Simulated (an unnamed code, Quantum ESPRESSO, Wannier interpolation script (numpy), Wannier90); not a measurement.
# Spin Hall response of TaRu, part 2 of 3

Aim: the intrinsic spin Hall conductivity of TaRu and its change with filling.

Quantum ESPRESSO and Wannier90; PBE, plane waves, spinors with spin–orbit coupling; Wannier interpolation.

So far. Step 2 (SCF on spinors): The moments are lost.

## 7. Check of the interpolation

Level of this step: PBE plane-wave DFT on spinors with spin-orbit coupling, PseudoDojo norm-conserving fully relativistic potentials; Wannier interpolation (Wannier90).

Before any sum the model is held against the path.

w.win reads:

```
(the same file with)
geninterp = true
```

On the command line:

```console
> OMP_NUM_THREADS=1 postw90.x w > geninterp.out
```

The log of the run:

```text
[excerpt: banners, tables of k-points and intermediate centres left out]
                                    SYSTEM
                                    ------
                              Lattice Vectors (Ang)
                    a_1     3.187000   0.000000   0.000000
                    a_2     0.000000   3.187000   0.000000
                    a_3     0.000000   0.000000   3.187000
                   Unit Cell Volume:      32.37026  (Ang^3)
                        Reciprocal-Space Vectors (Ang^-1)
                    b_1     1.971505   0.000000   0.000000
                    b_2     0.000000   1.971505   0.000000
                    b_3     0.000000   0.000000   1.971505
 *----------------------------------------------------------------------------*
 |   Site       Fractional Coordinate          Cartesian Coordinate (Ang)     |
 +----------------------------------------------------------------------------+
 | ta   1   0.50000   0.50000   0.50000   |    1.59350   1.59350   1.59350    |
 | ru   1   0.00000   0.00000   0.00000   |    0.00000   0.00000   0.00000    |
 *----------------------------------------------------------------------------*
 *-------------------------------- POSTW90 -----------------------------------*
 |  Number of Wannier Functions               :                36             |
 |  Number of electrons per state             :                 1             |
 |  Scissor shift applied to conduction bands :             0.000             |
 |  Number of valence bands                   :       not defined             |
 |  Fermi energy (eV)                         :             0.000             |
 |  Output verbosity (1=low, 5=high)          :                 1             |
 |  Timing Level (1=low, 5=high)              :                 1             |
[... cut ...]
 |  Global interpolation k-points defined     :                 F             |
 *----------------------------------------------------------------------------*
 *----------------------------------------------------------------------------*
 *------------------------Generic Band Interpolation--------------------------*
 |  Compute Properties at given k-points      :                 T             |
 |  Calculate band gradients                  :                 F             |
 |  Write data into a single file             :                 T             |
 *----------------------------------------------------------------------------*
 *---------------------------------- K-MESH ----------------------------------*
 +----------------------------------------------------------------------------+
 |                    Distance to Nearest-Neighbour Shells                    |
 |                    ------------------------------------                    |
 |          Shell             Distance (Ang^-1)          Multiplicity         |
 |          -----             -----------------          ------------         |
 +----------------------------------------------------------------------------+
 | The b-vectors are chosen automatically                                     |
 | The following shells are used:                       1                     |
 +----------------------------------------------------------------------------+
 |                        Shell   # Nearest-Neighbours                        |
 |                        -----   --------------------                        |
 |                          1               6                                 |
 +----------------------------------------------------------------------------+
 | Completeness relation is fully satisfied [Eq. (B1), PRB 56, 12847 (1997)]  |
 +----------------------------------------------------------------------------+
 |                  b_k Vectors (Ang^-1) and Weights (Ang^2)                  |
 |                  ----------------------------------------                  |
 |            No.         b_k(x)      b_k(y)      b_k(z)        w_b           |
 |            ---        --------------------------------     --------        |
 +----------------------------------------------------------------------------+
 |                           b_k Directions (Ang^-1)                          |
 |                           -----------------------                          |
 |            No.           x           y           z                         |
 |            ---        --------------------------------                     |
 +----------------------------------------------------------------------------+
 Reading restart information from file w.chk :
 written on   at 19:35:54 ... done
 *---------------------------------------------------------------------------*
 |                      Generic Band Interpolation routines                  |
 *---------------------------------------------------------------------------*
 |                                All done.                                  |
 *---------------------------------------------------------------------------*
 *===========================================================================*
 *===========================================================================*
 All done: postw90 exiting
```

Wannier model against the run's bands. Electronic bands along the path, in eV, zero at the Fermi level; # counts the bands kept:

```
  point    #11    #12    #13    #14    #15    #16   #17   #18
      Γ  -2.19  -2.19   1.01   1.01   1.01   1.01  3.92  3.92
halfway  -1.92  -1.92  -0.34  -0.34   1.27   1.27  1.43  1.43
      X  -2.25  -2.25  -1.38  -1.38  -0.15  -0.15  0.17  0.17
halfway  -2.03  -2.03  -0.13  -0.13   0.09   0.09  1.57  1.57
      M   0.08   0.08   0.12   0.12   0.77   0.77  1.61  1.61
halfway  -2.07  -2.07  -0.02  -0.02   0.47   0.47  1.12  1.12
      Γ  -2.19  -2.19   1.01   1.01   1.01   1.01  3.92  3.92
halfway  -3.48  -3.48   0.88   0.88   1.05   1.05  1.78  1.78
      R  -2.90  -2.90  -0.30  -0.30  -0.30  -0.30  4.27  4.27
halfway  -2.23  -2.23   0.12   0.12   0.44   0.44  1.19  1.19
      X  -2.25  -2.25  -1.38  -1.38  -0.15  -0.15  0.17  0.17
```

The same for DFT:

```
point    #11    #12    #13    #14    #15    #16   #17   #18
    Γ  -2.19  -2.19   1.01   1.01   1.01   1.01  3.88  3.88
    X  -2.25  -2.25  -1.38  -1.38  -0.15  -0.15  0.17  0.17
    M   0.08   0.08   0.12   0.12   0.77   0.77  1.61  1.61
    Γ  -2.19  -2.19   1.01   1.01   1.01   1.01  3.88  3.88
    R  -2.90  -2.90  -0.30  -0.30  -0.30  -0.30  4.27  4.27
    X  -2.25  -2.25  -1.38  -1.38  -0.15  -0.15  0.17  0.17
```

Numbers from this step:

- miss along the path near the Fermi energy, r.m.s.: 0.0168 eV
- miss along the path near the Fermi energy, largest: 0.1133 eV

## 8. Berry-phase sums

Now the model is summed over the zone. Several meshes show the convergence; the finer ones use the symmetry of the state to skip equivalent points.

A script takes Wannier90's subspace and gauge as they are, with no iterations of its own, and reads the exact spin matrices. Pairs of states closer than 0.02 eV are damped in the spin and orbital sums (the key broadening serves the optics alone). Meshes are rounded to multiples of the Wannier mesh, and the results are averaged over the point group, which imposes its zeros and equalities. The key l_leaves_out drops the listed p shells from the orbital operator. Vectors are given as (σ_yz, σ_zx, σ_xy). The axis is that of the majority spin, which the programs print as a positive magnetization (up less down electrons); the magnetic moment of electrons points against their spin, so papers that count along it give the other sign.

berry.in reads:

```
seed = w
model = wannier90
reduce_mesh = true
fermi_energy = 21.06867
temperature = 200
threads = 2
electrons = 13
meshes = 24 24 24  52 52 52  80 80 80
outer_window = 12.1 62.74
frozen_window = 12.1 24.07
l_leaves_out = 2 5  # p shells of the metals
broadening = 0.05
```

On the command line:

```console
> python berry.py berry.in
```

The log of the run:

```text
Wannier interpolation of Berry-phase quantities

 bands 74, functions 36, k-points 64 (4 4 4), neighbours 6
 states in the outer window: 66 to 72; frozen: 16 to 22
 subspace: Omega_I = 31.4144 A^2 [...]; least singular value of the projections 5.34e-02; [...]; share on the trial orbitals 0.9747
 total spread 53.5100 A^2
   n      centre (A)                     spread (A^2)
   1    1.5935    1.5935    1.5935     2.1871
   2    1.5935    1.5935    1.5935     2.1871
   3    1.5935    1.5935    1.5935     2.2716
   4    1.5935    1.5935    1.5935     2.2716
   5    1.5935    1.5935    1.5935     2.2716
   6    1.5935    1.5935    1.5935     2.2716
[...]
sums are averaged over 96 operations of the point group (48 with time reversal)
 Fermi level of the model for 13 electrons at 200 K: 21.0868 eV (+18 meV from the typed one)
 model ready after 10 s

 anomalous Hall conductivity at the Fermi level (S/cm)
   mesh            T = 0: yz          zx          xy    |  T: yz          zx          xy       seconds   points summed
   24   24   24          0.0         0.0         0.0  |         0.0         0.0         0.0      14.8     13824
   52   52   52          0.0         0.0         0.0  |         0.0         0.0         0.0      15.3      5376
   80   80   80          0.0         0.0         0.0  |         0.0         0.0         0.0      19.1     18304
 mesh 24 24 24: spin Hall z:xy x:yz y:zx     631.0     631.0     631.0; orbital    2348.6    2348.6    2348.6; Nernst   0.000   0.000   0.000
 mesh 52 52 52: spin Hall z:xy x:yz y:zx     645.1     645.1     645.1; orbital    2356.2    2356.2    2356.2; Nernst   0.000   0.000   0.000
 mesh 80 80 80: spin Hall z:xy x:yz y:zx     624.2     624.2     624.2; orbital    2379.6    2379.6    2379.6; Nernst   0.000   0.000   0.000
 largest part removed by the averaging on the shifted mesh 24 24 24 (noise of model and mesh): ahc 0, shc 44, ohc 492

 at the Fermi level, T = 200 K: states below 12.999, density of states 3.625 /eV a cell
[...]
plasma energies xx yy zz (eV):    5.915    5.915    5.915
[...]
spin Hall conductivity ((hbar/e) S/cm); rows current, columns field
   x         0.0        0.0        0.0
             0.0        0.0      624.2
             0.0     -624.2        0.0
   y         0.0        0.0     -624.2
             0.0        0.0        0.0
           624.2        0.0        0.0
   z         0.0      624.2        0.0
          -624.2        0.0        0.0
             0.0        0.0        0.0
 orbital (atom-centred) Hall conductivity ((hbar/e) S/cm); rows current, columns field
   x         0.0        0.0        0.0
             0.0        0.0     2379.6
             0.0    -2379.6        0.0
   y         0.0        0.0    -2379.6
             0.0        0.0        0.0
          2379.6        0.0        0.0
   z         0.0     2379.6        0.0
         -2379.6        0.0        0.0
             0.0        0.0        0.0
[...]
done after 59 s
```

The job ended after 59 s (2 threads; peak memory 0.34 GiB; 85 s of CPU time).

The model follows the run's bands within 1.5 eV of the Fermi energy to 17 meV r.m.s. and 113 meV at worst, inside the 50 and 400 meV that were set as limits.

On the meshes from coarse to fine the spin Hall component z:xy at 200 K reads 631, 645 and 624 (hbar/e) S/cm. The last step changes it by about 3 %.

T = 200 K, mesh [80, 80, 80]. The spin Hall conductivity, z:xy = x:yz = y:zx by shift of the Fermi energy, zero at the neutral filling:

```
shift of the Fermi energy (eV)  spin Hall conductivity, z:xy = x:yz = y:zx ((hbar/e) S/cm)
                         -1.50                                                        67.2
                         -1.40                                                        57.7
                         -1.35                                                        57.6
                         -1.25                                                        60.2
                         -1.20                                                          62
                         -1.10                                                        66.3
                         -1.00                                                        70.9
                         -0.95                                                        73.4
                         -0.85                                                        78.4
                         -0.75                                                        84.1
                         -0.70                                                        88.1
                         -0.60                                                        96.3
                         -0.55                                                         103
                         -0.45                                                         120
                         -0.35                                                         159
                         -0.30                                                         208
                         -0.20                                                         376
                         -0.10                                                         715
                         -0.05                                                         785
                          0.00                                                         624
                          0.05                                                         506
                          0.10                                                         500
                          0.20                                                         534
                          0.30                                                         380
                          0.35                                                         256
                          0.45                                                        -146
                          0.55                                                        -457
                          0.60                                                        -504
                          0.70                                                        -383
                          0.75                                                        -167
                          0.85                                                         161
                          0.95                                                         271
                          1.00                                                         336
                          1.10                                                         214
                          1.20                                                       -75.1
                          1.25                                                        -147
                          1.35                                                        -288
                          1.40                                                        -391
                          1.50                                                        -526
```

The orbital current is built from atom-centred L of d and f shells and p of p-block atoms; its size, and at times its sign, hang on that choice and on the model.

T = 200 K, mesh [80, 80, 80]. The orbital Hall conductivity, z:xy = x:yz = y:zx by shift of the Fermi energy, zero at the neutral filling:

```
shift of the Fermi energy (eV)  orbital Hall conductivity, z:xy = x:yz = y:zx ((hbar/e) S/cm)
                         -1.50                                                           3141
                         -1.40                                                           3180
                         -1.35                                                           3203
                         -1.25                                                           3249
                         -1.20                                                           3271
                         -1.10                                                           3315
                         -1.00                                                           3358
                         -0.95                                                           3378
                         -0.85                                                           3418
                         -0.75                                                           3456
                         -0.70                                                           3474
                         -0.60                                                           3506
                         -0.55                                                           3521
                         -0.45                                                           3527
                         -0.35                                                           3468
                         -0.30                                                           3416
                         -0.20                                                           3279
                         -0.10                                                           2911
                         -0.05                                                           2612
                          0.00                                                           2380
                          0.05                                                           2229
                          0.10                                                           2169
                          0.20                                                           2238
                          0.30                                                           2466
                          0.35                                                           2486
                          0.45                                                           2563
                          0.55                                                           2839
                          0.60                                                           3047
                          0.70                                                           3222
                          0.75                                                           3220
                          0.85                                                           3165
                          0.95                                                           3149
                          1.00                                                           3208
                          1.10                                                           3252
                          1.20                                                           3040
                          1.25                                                           2895
                          1.35                                                           2981
                          1.40                                                           3163
                          1.50                                                           3378
```

[end of part 2 of 3]

[Logs and program files are shortened in this print: banners, set-up blocks, solver, clock and traceback lines can be left out without a mark of their own.]

[Logs are printed without paths, hosts, clocks, repeated set-up lines and the standing remarks that a program may print on its own settings, such as how far it seeks lower states.]

[Hosts, paths, dates, database ids (printed as entryN), source tags and the programs' standing remarks are cut or masked in the printed files.]

[Where a cell is said to come from a database of computed structures, the database is the Materials Project.]

[Lattice constants of own cells that a recipe calls measured were typed without a cited source.]

[This study's Quantum ESPRESSO runs used version 7.5.]
